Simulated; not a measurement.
# NaCl (Fm-3m): from the cell to its phonons

How does NaCl (Fm-3m) vibrate, and is this structure a minimum?

Method: DFT PBEsol, scalar-relativistic, plane waves, PAW.

Most raw output is cut from this account.

The database entry behind the starting cell differs from later determinations by our own check (an axis about 0.4 % short against later determinations), so it need not match the best structure at ambient conditions.

## (1) Starting point

The structure is cubic, space group Fm-3m (No. 225). The conventional cell has a = 5.620 Å, b = 5.620 Å, c = 5.620 Å, α = 90.00°, β = 90.00°, γ = 90.00°. Nearest to Na lie 6 Cl at 2.81 Å. Nearest to Cl lie 6 Na at 2.81 Å. Farther neighbours and most contacts between anions are not listed.

## (2) Bringing the structure to rest

The cell and atoms are relaxed, since residual forces and stress would shift the frequencies.

File input.yaml:

```yaml
crystal:
  lattice:
    - [0.0, 2.81, 2.81]
    - [2.81, 0.0, 2.81]
    - [2.81, 2.81, 0.0]
  atoms:
    - { symbol: Na, position: [0.0, 0.0, 0.0] }
    - { symbol: Cl, position: [0.5, 0.5, 0.5] }
kpoints:
  mp_grid: { grid: [6, 6, 6] }
hamiltonian:
  xc: pbesol
scf:
  occupations: { method: gaussian, width: 0.02 }
output:
  forces: true
  stress: true
  eigenvalues: true
  write_density: true
  write_potential: true
  elf: true
  volumetric_format: npy
relax:
  adjacent_minimum: "off"
  f_tol: 0.005
  max_steps: 80
  cell: { stress_tol: 0.05 }
```

Run with:

```bash
$ dft run input.yaml --threads 4 --pin off --max-ram 7168MiB --backend cpu --events-out ev --progress --plain --runs-dir out
```

Wall time 0.61 s (4 threads of AMD EPYC 9R45, shared host); peak memory 0.37 GiB.

The steps of the relaxation:

| step | energy less that of the first step (eV) | largest force component (eV/Å) | pressure (GPa) | volume (Å³) |
| --- | --- | --- | --- | --- |
| 1 | 0.0000 | 0.0000 | -0.24 | 44.38 |
| 2 | -0.0003 | 0.0000 | -0.08 | 44.10 |
| 3 | -0.0003 | 0.0000 | 0.00 | 43.95 |
| 4* | -0.0003 | 0.0000 | 0.00 | 43.95 |

Relaxation steps marked * repeat the geometry before them on a plane-wave basis chosen anew for their cell, so energy and pressure can jump there.

Forces are held to the 48 operations that the run works with; a distortion that breaks them can't arise in this run.

| conventional cell, symmetrised | before | after | change |
| --- | --- | --- | --- |
| a (Å) | 5.620 | 5.602 | -0.3 % |
| b (Å) | 5.620 | 5.602 | -0.3 % |
| c (Å) | 5.620 | 5.602 | -0.3 % |
| volume (Å³/atom) | 22.19 | 21.97 | -1.0 % |

The relaxed structure:

```xyz
2
Lattice="0.0000 2.8010 2.8010 2.8010 0.0000 2.8010 2.8010 2.8010 0.0000" Properties=species:S:1:pos:R:3 pbc="T T T"
Na    0.0000    0.0000    0.0000
Cl    2.8010    2.8010    2.8010
```

Numbers from this step:

```
pressure           : 0.002006 GPa
gap on the k-mesh  : 5.011 eV
volume per atom    : 21.97 Å³
direct gap on mesh : 5.011 eV
```

Electrostatic potential energy in the ac plane of the conventional cell at fractional y = 0.000, with atoms of Na and Cl within 0.2 Å of it. With pseudopotentials it is smooth inside the atoms' cores, unlike the true potential.

Ten even steps from '_' (-57 eV) to '@' (7 eV), each cell a mean:
```
__--%%@@@@%%==....::##@@@@@@**..
++##@@@@@@@@##====**%%@@@@@@%%**
@@@@@@@@@@@@@@%%%%@@@@@@@@@@@@@@
@@@@@@@@@@@@@@@@@@@@@@@@@@@@@@@@
@@@@@@@@@@@@@@@@@@@@@@@@@@@@@@@@
**%%@@@@@@@@@@%%%%%%@@@@@@@@%%##
::==%%@@@@@@##--::**%%@@@@@@**::
__::**@@@@@@++____::%%@@@@%%==..
..::##@@@@@@**..__--%%@@@@%%==..
==**%%@@@@@@%%**++##@@@@@@@@##==
%%@@@@@@@@@@@@@@@@@@@@@@@@@@@@%%
@@@@@@@@@@@@@@@@@@@@@@@@@@@@@@@@
@@@@@@@@@@@@@@@@@@@@@@@@@@@@@@@@
%%%%@@@@@@@@%%##**%%@@@@@@@@@@%%
::**%%@@@@@@**::::==%%@@@@@@##--
__::%%@@@@%%==..__::**@@@@@@++__
```
Columns run along a (5.6 Å; values clipped at the 3rd and 97th percentile), rows up along c (5.6 Å), edges of the conventional cell, whose origin can differ from the input's. Atoms in or near the plane, at fractional coordinates: Na at (0.00, 0.00), Na at (0.50, 0.50), Cl at (0.50, 0.00), Cl at (0.00, 0.50).

Valence density in the ac plane of the conventional cell at fractional y = 0.000, with atoms of Na and Cl within 0.2 Å of it. It is the smooth field of the valence electrons, not physical close to the nuclei.

Values in e/Å³, 16 rows by 16 columns, each cell a mean:
```
13  5  0  0  0  1  1  1  1  2  1  0  0  0  2 10
 2  1  0  0  0  0  1  1  2  1  1  0  0  0  0  2
 0  0  0  0  0  0  0  1  1  0  0  0  0  0  0  0
 0  0  0  0  0  0  0  0  0  0  0  0  0  0  0  0
 0  0  0  0  0  0  0  0  0  0  0  0  0  0  0  0
 1  1  0  0  0  0  0  0  1  0  0  0  0  0  1  1
 2  2  1  0  0  0  1  5  7  2  0  0  0  0  1  2
 0  2  1  0  0  0  2 13 17  7  1  0  0  1  2  1
 1  2  1  0  0  0  2 10 13  5  0  0  0  1  1  1
 2  1  1  0  0  0  0  2  2  1  0  0  0  0  1  1
 1  0  0  0  0  0  0  0  0  0  0  0  0  0  0  1
 0  0  0  0  0  0  0  0  0  0  0  0  0  0  0  0
 0  0  0  0  0  0  0  0  0  0  0  0  0  0  0  0
 1  0  0  0  0  0  1  1  1  1  0  0  0  0  0  0
 7  2  0  0  0  0  1  2  2  2  1  0  0  0  1  5
17  7  1  0  0  1  2  1  0  2  1  0  0  0  2 13
```
Columns run along a (5.6 Å), rows up along c (5.6 Å), edges of the conventional cell, whose origin can differ from the input's. Atoms in or near the plane, at fractional coordinates: Na at (0.00, 0.00), Na at (0.50, 0.50), Cl at (0.50, 0.00), Cl at (0.00, 0.50).

ELF in the ac plane of the conventional cell at fractional y = 0.000, with atoms of Na and Cl within 0.2 Å of it. It is the smooth field of the valence electrons, not physical close to the nuclei.

Ten even steps from '_' (0.02) to '@' (0.86), each cell a mean:
```
==**::__**@@@@##**@@@@%%::__++++
++==____++%%@@@@@@@@@@##::__::++
..______::**%%@@@@@@%%==________
::::..____::++****++--..____::::
%%%%**::________________..==##%%
@@@@@@**..____::--::____--%%@@@@
%%@@@@%%::__==****++::__++@@@@@@
==%%@@%%::..++==--**--__**@@@@**
**@@@@%%::__++++==**::__**@@@@##
@@@@@@##::__::++++==____++%%@@@@
@@@@%%==________..______::**%%@@
**++--..____::::::::..____::++**
________..==##%%%%%%**::________
--::____--%%@@@@@@@@@@**..____::
**++::__++@@@@@@%%@@@@%%::__==**
--**--__**@@@@**==%%@@%%::..++==
```
Columns run along a (5.6 Å), rows up along c (5.6 Å), edges of the conventional cell, whose origin can differ from the input's. Atoms in or near the plane, at fractional coordinates: Na at (0.00, 0.00), Na at (0.50, 0.50), Cl at (0.50, 0.00), Cl at (0.00, 0.50).

In this step the volume went from 22.19 to 21.97 Å³/atom.

## (3) Relaxing to small forces for the phonons

Phonons need a cell at rest on their own settings, so the relaxation is repeated with tight tolerances on forces and stress, using the mesh and the filling of the phonon run that follows.

File input.yaml:

```yaml
crystal:
  lattice:
    - [0.0, 2.800976428, 2.800976428]
    - [2.800976428, 0.0, 2.800976428]
    - [2.800976428, 2.800976428, 0.0]
  atoms:
    - { symbol: Na, position: [0.0, 0.0, 0.0] }
    - { symbol: Cl, position: [0.5, 0.5, 0.5] }
kpoints:
  mp_grid: { grid: [8, 8, 8] }
hamiltonian:
  xc: pbesol
scf:
  occupations: { method: fixed }
output:
  forces: true
  stress: true
  eigenvalues: true
relax:
  adjacent_minimum: "off"
  f_tol: 0.001
  max_steps: 60
  cell: { stress_tol: 0.01 }
```

It took 0.44 s on 4 threads; peak memory 0.36 GiB; 1.2 s of CPU time.

Little changed from the start: no atom moved by 0.005 Å and no cell edge by 0.1 %.

This step gave:

- pressure: 0.001423 GPa

The forces vanish by symmetry and the pressure is 0.001 GPa, within the tolerances set. The cell now holds 21.97 Å³/atom.

## (4) Linear response at the zone centre

The zone centre comes first: it holds the modes that light can see, as far as symmetry allows. No field response is asked.

input.yaml, the sections that differ from step 3:

```yaml
output:
  eigenvalues: true
phonons:
  method: dfpt
# crystal, kpoints, hamiltonian, scf: as in step 3
# relax: removed
```

The job ended after 1.1 s (4 threads; peak memory 0.46 GiB; 3.6 s of CPU time).

This step gave:

```
sum-rule residual before enforcement                    : 3.75e-4 eV/Å²
point group                                             : m-3m
highest optical mode at the zone centre (no LO-TO term) : 166.4 cm⁻¹
lowest optical zone-centre mode                         : 166.4 cm⁻¹
```

Without the LO-TO term. Patterns of degenerate modes are one choice out of their space. Modes at Γ, with each element's share of the kinetic energy:

| mode | frequency (cm⁻¹) | symmetry | Na % | Cl % |
| --- | --- | --- | --- | --- |
| 1 | 0.0 | acoustic | 39 | 61 |
| 2 | 0.0 | acoustic | 39 | 61 |
| 3 | 0.0 | acoustic | 39 | 61 |
| 4 | 166.4 | T1u | 61 | 39 |
| 5 | 166.4 | T1u | 61 | 39 |
| 6 | 166.4 | T1u | 61 | 39 |

Displacements in mode 6 (166.4 cm⁻¹), the largest set to 1:
```
Na1  0.00  0.00  1.00
Cl2  0.00  0.00 -0.65
```

Before it was imposed, the acoustic sum rule was missed by 3.7e-4 eV/Å². Small misses are needed for a sound result but don't prove that mesh and cutoff are converged. The lowest optical mode is real, 166 cm⁻¹.

## (5) Response at finite wavevector

Stability and thermal properties need the whole zone. Linear response on a 4×4×4 q mesh gives force constants as far as a supercell of that size would.

Changes to input.yaml since step 4:

```diff
@@ -18 +18,8 @@
   method: dfpt
+  qmesh: [4, 4, 4]
+  temperatures: { t_max: 1000, t_step: 50 }
+  qpath:
+    path:
+      - [[0.0, 0.0, 0.0], [0.5, 0.0, 0.5], [0.625, 0.25, 0.625]]
+      - [[0.375, 0.375, 0.75], [0.0, 0.0, 0.0], [0.5, 0.5, 0.5], [0.5, 0.25, 0.75], [0.5, 0.0, 0.5]]
+    npoints: 10
```

Run time: 23 s. Hardware: 4 threads; peak memory 0.91 GiB.

Numbers from this step:

| Quantity | Value |
| --- | --- |
| sum-rule residual before enforcement | 3.81e-5 eV/Å² |
| lowest frequency on the path | 0 cm⁻¹ |
| highest frequency on the path or at a solved wavevector | 254.9 cm⁻¹ |
| mean frequency | 142.3 cm⁻¹ |
| Debye temperature (second moment) | 276 K |
| logarithmic mean frequency | 135 cm⁻¹ |
| lowest mode on the q mesh (acoustic modes at Γ apart) | 59.99 cm⁻¹ |
| zero-point energy per atom | 26.47 meV |
| heat capacity at 300 K | 23.92 J/(mol atoms K) |
| vibrational entropy at 300 K | 36.30 J/(mol atoms K) |

Frequencies (cm⁻¹) solved at each irreducible wavevector; negative means imaginary. Frequencies by wavevector, by row:

| q in reciprocal lattice units | star | mode 1 | mode 2 | mode 3 | mode 4 | mode 5 | mode 6 |
| --- | --- | --- | --- | --- | --- | --- | --- |
| 0 0 0 | 1 | 0 | 0 | 0 | 166.4 | 166.4 | 166.4 |
| 0 0 0.25 | 8 | 70.7 | 70.7 | 107 | 157.6 | 157.6 | 242.8 |
| 0 0 -0.5 | 4 | 115.1 | 115.1 | 136.6 | 136.6 | 171.2 | 216.3 |
| 0 0.25 0.25 | 6 | 60 | 60 | 132.2 | 170.6 | 170.6 | 204.4 |
| 0 0.25 -0.5 | 24 | 93.6 | 120.7 | 135 | 160.7 | 173 | 189.6 |
| 0 0.25 -0.25 | 12 | 93.7 | 114.8 | 136.5 | 149.9 | 175.4 | 201.7 |
| 0 -0.5 -0.5 | 3 | 81.2 | 81.2 | 135.7 | 174.7 | 174.7 | 185.5 |
| 0.25 -0.5 -0.25 | 6 | 114.5 | 114.5 | 135 | 155.4 | 180.1 | 180.1 |

Interpolated from a 4×4×4 q mesh, with the LO-TO term (at Γ the limit along the path; where Γ stands inside the path, tables give the limit on arrival). The phonon branches at the labelled points (cm⁻¹):

| point | branch 1 | branch 2 | branch 3 | branch 4 | branch 5 | branch 6 |
| --- | --- | --- | --- | --- | --- | --- |
| Γ | 0 | 0 | 0 | 166 | 166 | 255 |
| halfway | 60 | 60 | 132 | 171 | 171 | 204 |
| X | 81 | 81 | 136 | 175 | 175 | 186 |
| halfway | 86 | 97 | 133 | 172 | 176 | 185 |
| U | 98 | 126 | 129 | 162 | 178 | 182 |
| jump to K | 98 | 126 | 129 | 162 | 178 | 182 |
| halfway | 72 | 93 | 125 | 145 | 173 | 225 |
| Γ | 0 | 0 | 0 | 166 | 166 | 255 |
| halfway | 71 | 71 | 107 | 158 | 158 | 243 |
| L | 115 | 115 | 137 | 137 | 171 | 216 |
| halfway | 111 | 118 | 141 | 153 | 174 | 191 |
| W | 114 | 114 | 135 | 155 | 180 | 180 |
| halfway | 93 | 106 | 131 | 169 | 176 | 184 |
| X | 81 | 81 | 136 | 175 | 175 | 186 |

The phonon density of states has structure finer than the step of the table below, so its rows give means over 5 cm⁻¹, whole bins alone (the curve runs from 1 to 255 cm⁻¹). Peaks (cm⁻¹: height): 109.0: 0.0533, 117.0: 0.0598, 137.0: 0.0875, 171.0: 0.0953, 177.0: 0.0865.

Tetrahedra on a 20×20×20 mesh, mean over bins of 2 cm-1. Interpolated from a 4×4×4 q mesh. Phonon density of states against wavenumber; means over each step:

| wavenumber (cm⁻¹) | phonon density of states (1/cm⁻¹/cell) |
| --- | --- |
| 5 | 3.1e-5 |
| 10 | 1.0e-4 |
| 15 | 3.5e-4 |
| 20 | 6.6e-4 |
| 25 | 0.00110 |
| 30 | 0.00167 |
| 35 | 0.00234 |
| 40 | 0.00317 |
| 45 | 0.00423 |
| 50 | 0.00543 |
| 55 | 0.00697 |
| 60 | 0.00876 |
| 65 | 0.0110 |
| 70 | 0.0139 |
| 75 | 0.0177 |
| 80 | 0.0242 |
| 85 | 0.0300 |
| 90 | 0.0321 |
| 95 | 0.0341 |
| 100 | 0.0365 |
| 105 | 0.0403 |
| 110 | 0.0450 |
| 115 | 0.0435 |
| 120 | 0.0462 |
| 125 | 0.0220 |
| 130 | 0.0280 |
| 135 | 0.0630 |
| 140 | 0.0557 |
| 145 | 0.0317 |
| 150 | 0.0377 |
| 155 | 0.0488 |
| 160 | 0.0585 |
| 165 | 0.0630 |
| 170 | 0.0847 |
| 175 | 0.0756 |
| 180 | 0.0687 |
| 185 | 0.0289 |
| 190 | 0.0150 |
| 195 | 0.0136 |
| 200 | 0.0130 |
| 205 | 0.0127 |
| 210 | 0.0125 |
| 215 | 0.0121 |
| 220 | 0.0100 |
| 225 | 0.00858 |
| 230 | 0.00748 |
| 235 | 0.00646 |
| 240 | 0.00545 |
| 245 | 0.00431 |
| 250 | 0.00284 |

The partial phonon density of states has structure finer than the step of the table below, so its rows give means over 10 cm⁻¹, whole bins alone (the curve runs from -10 to 272 cm⁻¹). Peaks (cm⁻¹: height): Cl 117.6: 0.0355, 137.1: 0.0311, 170.8: 0.0403; Na 137.1: 0.0389, 177.9: 0.0461.

Phonopy on the run's constants, 17x17x17 mesh, Gaussian sigma 2.0 cm-1. Interpolated from a 4×4×4 q mesh. Table of partial phonon density of states by wavenumber; means over each step; values in 1/cm⁻¹/cell:

| wavenumber (cm⁻¹) | Cl | Na |
| --- | --- | --- |
| 0 | 3.7e-5 | 2.4e-5 |
| 10 | 5.5e-5 | 3.6e-5 |
| 20 | 4.4e-4 | 2.8e-4 |
| 30 | 0.00121 | 7.7e-4 |
| 40 | 0.00183 | 0.00116 |
| 50 | 0.00343 | 0.00217 |
| 60 | 0.00543 | 0.00346 |
| 70 | 0.00859 | 0.00561 |
| 80 | 0.0142 | 0.00962 |
| 90 | 0.0197 | 0.0128 |
| 100 | 0.0229 | 0.0133 |
| 110 | 0.0300 | 0.0130 |
| 120 | 0.0285 | 0.0112 |
| 130 | 0.0185 | 0.0157 |
| 140 | 0.0244 | 0.0284 |
| 150 | 0.0181 | 0.0207 |
| 160 | 0.0249 | 0.0318 |
| 170 | 0.0361 | 0.0410 |
| 180 | 0.0253 | 0.0375 |
| 190 | 0.00351 | 0.0131 |
| 200 | 0.00239 | 0.0104 |
| 210 | 0.00249 | 0.00972 |
| 220 | 0.00262 | 0.00765 |
| 230 | 0.00237 | 0.00513 |
| 240 | 0.00193 | 0.00355 |
| 250 | 0.00105 | 0.00174 |
| 260 | 4.7e-5 | 7.4e-5 |

Second derivatives of the energy by pair, one row for each kind of neighbour of each atom listed. Each entry sums the pair over the periodic images of the supercell that the q mesh stands for, and in a polar crystal it holds the long-range dipole part too. Force constants by pair, by row:

| atom | neighbour | distance (Å) | third of the trace (eV/Å²) | along the pair's line (eV/Å²) |
| --- | --- | --- | --- | --- |
| Na1 | itself | 0 | 2.087 | – |
| Na1 | Cl | 2.801 | -0.32 | -0.6081 |
| Na1 | Na | 3.961 | 0.0012 | -0.2361 |
| Na1 | Cl | 4.851 | -0.0031 | 0.1001 |
| Na1 | Na | 5.602 | -0.0488 | -0.1478 |
| Na1 | Cl | 6.263 | 0.0114 | 0.0684 |
| Na1 | Na | 6.861 | -0.0063 | -0.044 |
| Cl2 | itself | 0 | 2.503 | – |
| Cl2 | Na | 2.801 | -0.32 | -0.6081 |
| Cl2 | Cl | 3.961 | -0.0522 | -0.3222 |
| Cl2 | Na | 4.851 | -0.0031 | 0.1001 |
| Cl2 | Cl | 5.602 | -0.0044 | -0.0648 |
| Cl2 | Na | 6.263 | 0.0114 | 0.0684 |
| Cl2 | Cl | 6.861 | -0.0082 | -0.045 |

Harmonic thermodynamic functions per atom, from the density of states. Interpolated from a 4×4×4 q mesh. Thermodynamic functions, by row:

| T (K) | F_vib (meV/atom) | S (J/mol-atom/K) | C_V (J/mol-atom/K) |
| --- | --- | --- | --- |
| 0 | 26.47 | 0 | 0 |
| 50 | 25.98 | 3.46 | 8.165 |
| 100 | 21.86 | 12.53 | 17.66 |
| 200 | 0.91 | 26.82 | 22.73 |
| 300 | -32.09 | 36.3 | 23.92 |
| 400 | -73.48 | 43.26 | 24.36 |
| 500 | -121.2 | 48.72 | 24.57 |
| 600 | -174.1 | 53.2 | 24.68 |
| 700 | -231.3 | 57.02 | 24.75 |
| 800 | -292.1 | 60.32 | 24.79 |
| 900 | -356.2 | 63.25 | 24.82 |
| 1000 | -423.1 | 65.86 | 24.85 |

Harmonic mean-square displacement, third of the trace. Interpolated from a 4×4×4 q mesh. Mean square displacements, by row:

| T (K) | Na1 U_eq (Å²) | Cl2 U_eq (Å²) |
| --- | --- | --- |
| 0 | 0.00541 | 0.00404 |
| 100 | 0.00841 | 0.00688 |
| 300 | 0.02094 | 0.01779 |
| 600 | 0.04101 | 0.03502 |

Symmetry leaves 8 wavevectors to solve. The lowest mode among them, the acoustic zeros apart, lies at q = (0, 0.25, 0.25) and is real, 60.0 cm⁻¹.

## (6) Summary of results

```yaml
space_group_after_relaxation_within_0p01_a: Fm-3m
volume_per_atom: 22.0 Å³
gap_on_the_k_mesh: 5.01 eV
highest_optical_mode_at_the_zone_centre_no_lo_to_term: 166 cm⁻¹
lowest_optical_zone_centre_mode: 166 cm⁻¹
lowest_mode_on_the_q_mesh_acoustic_modes_at_gamma_apart: 60.0 cm⁻¹
highest_frequency_on_the_path_or_at_a_solved_wavevector: 255 cm⁻¹
zero_point_energy_per_atom: 26.5 meV
heat_capacity_at_300_k: 23.9 J/(mol atoms K)
vibrational_entropy_at_300_k: 36.3 J/(mol atoms K)
debye_temperature_second_moment: 276 K
imaginary_modes_on_the_4x4x4_q_mesh: none
```

In words: The structure is a minimum as far as tested: no mode is imaginary at the 8 irreducible wavevectors of the 4×4×4 mesh, and the softest away from the acoustic zeros lies at 60 cm⁻¹. Without the field, the optical modes at Γ form one degenerate level at 166 cm⁻¹. These are harmonic frequencies at zero temperature: anharmonic shifts, linewidths and thermal expansion are left out.

[Logs are printed without paths, hosts, clocks, repeated set-up lines and the standing remarks that a program may print on its own settings, such as how far it seeks lower states.]

[Hosts, paths, dates, database ids (printed as entryN), source tags and the programs' standing remarks are cut or masked in the printed files.]
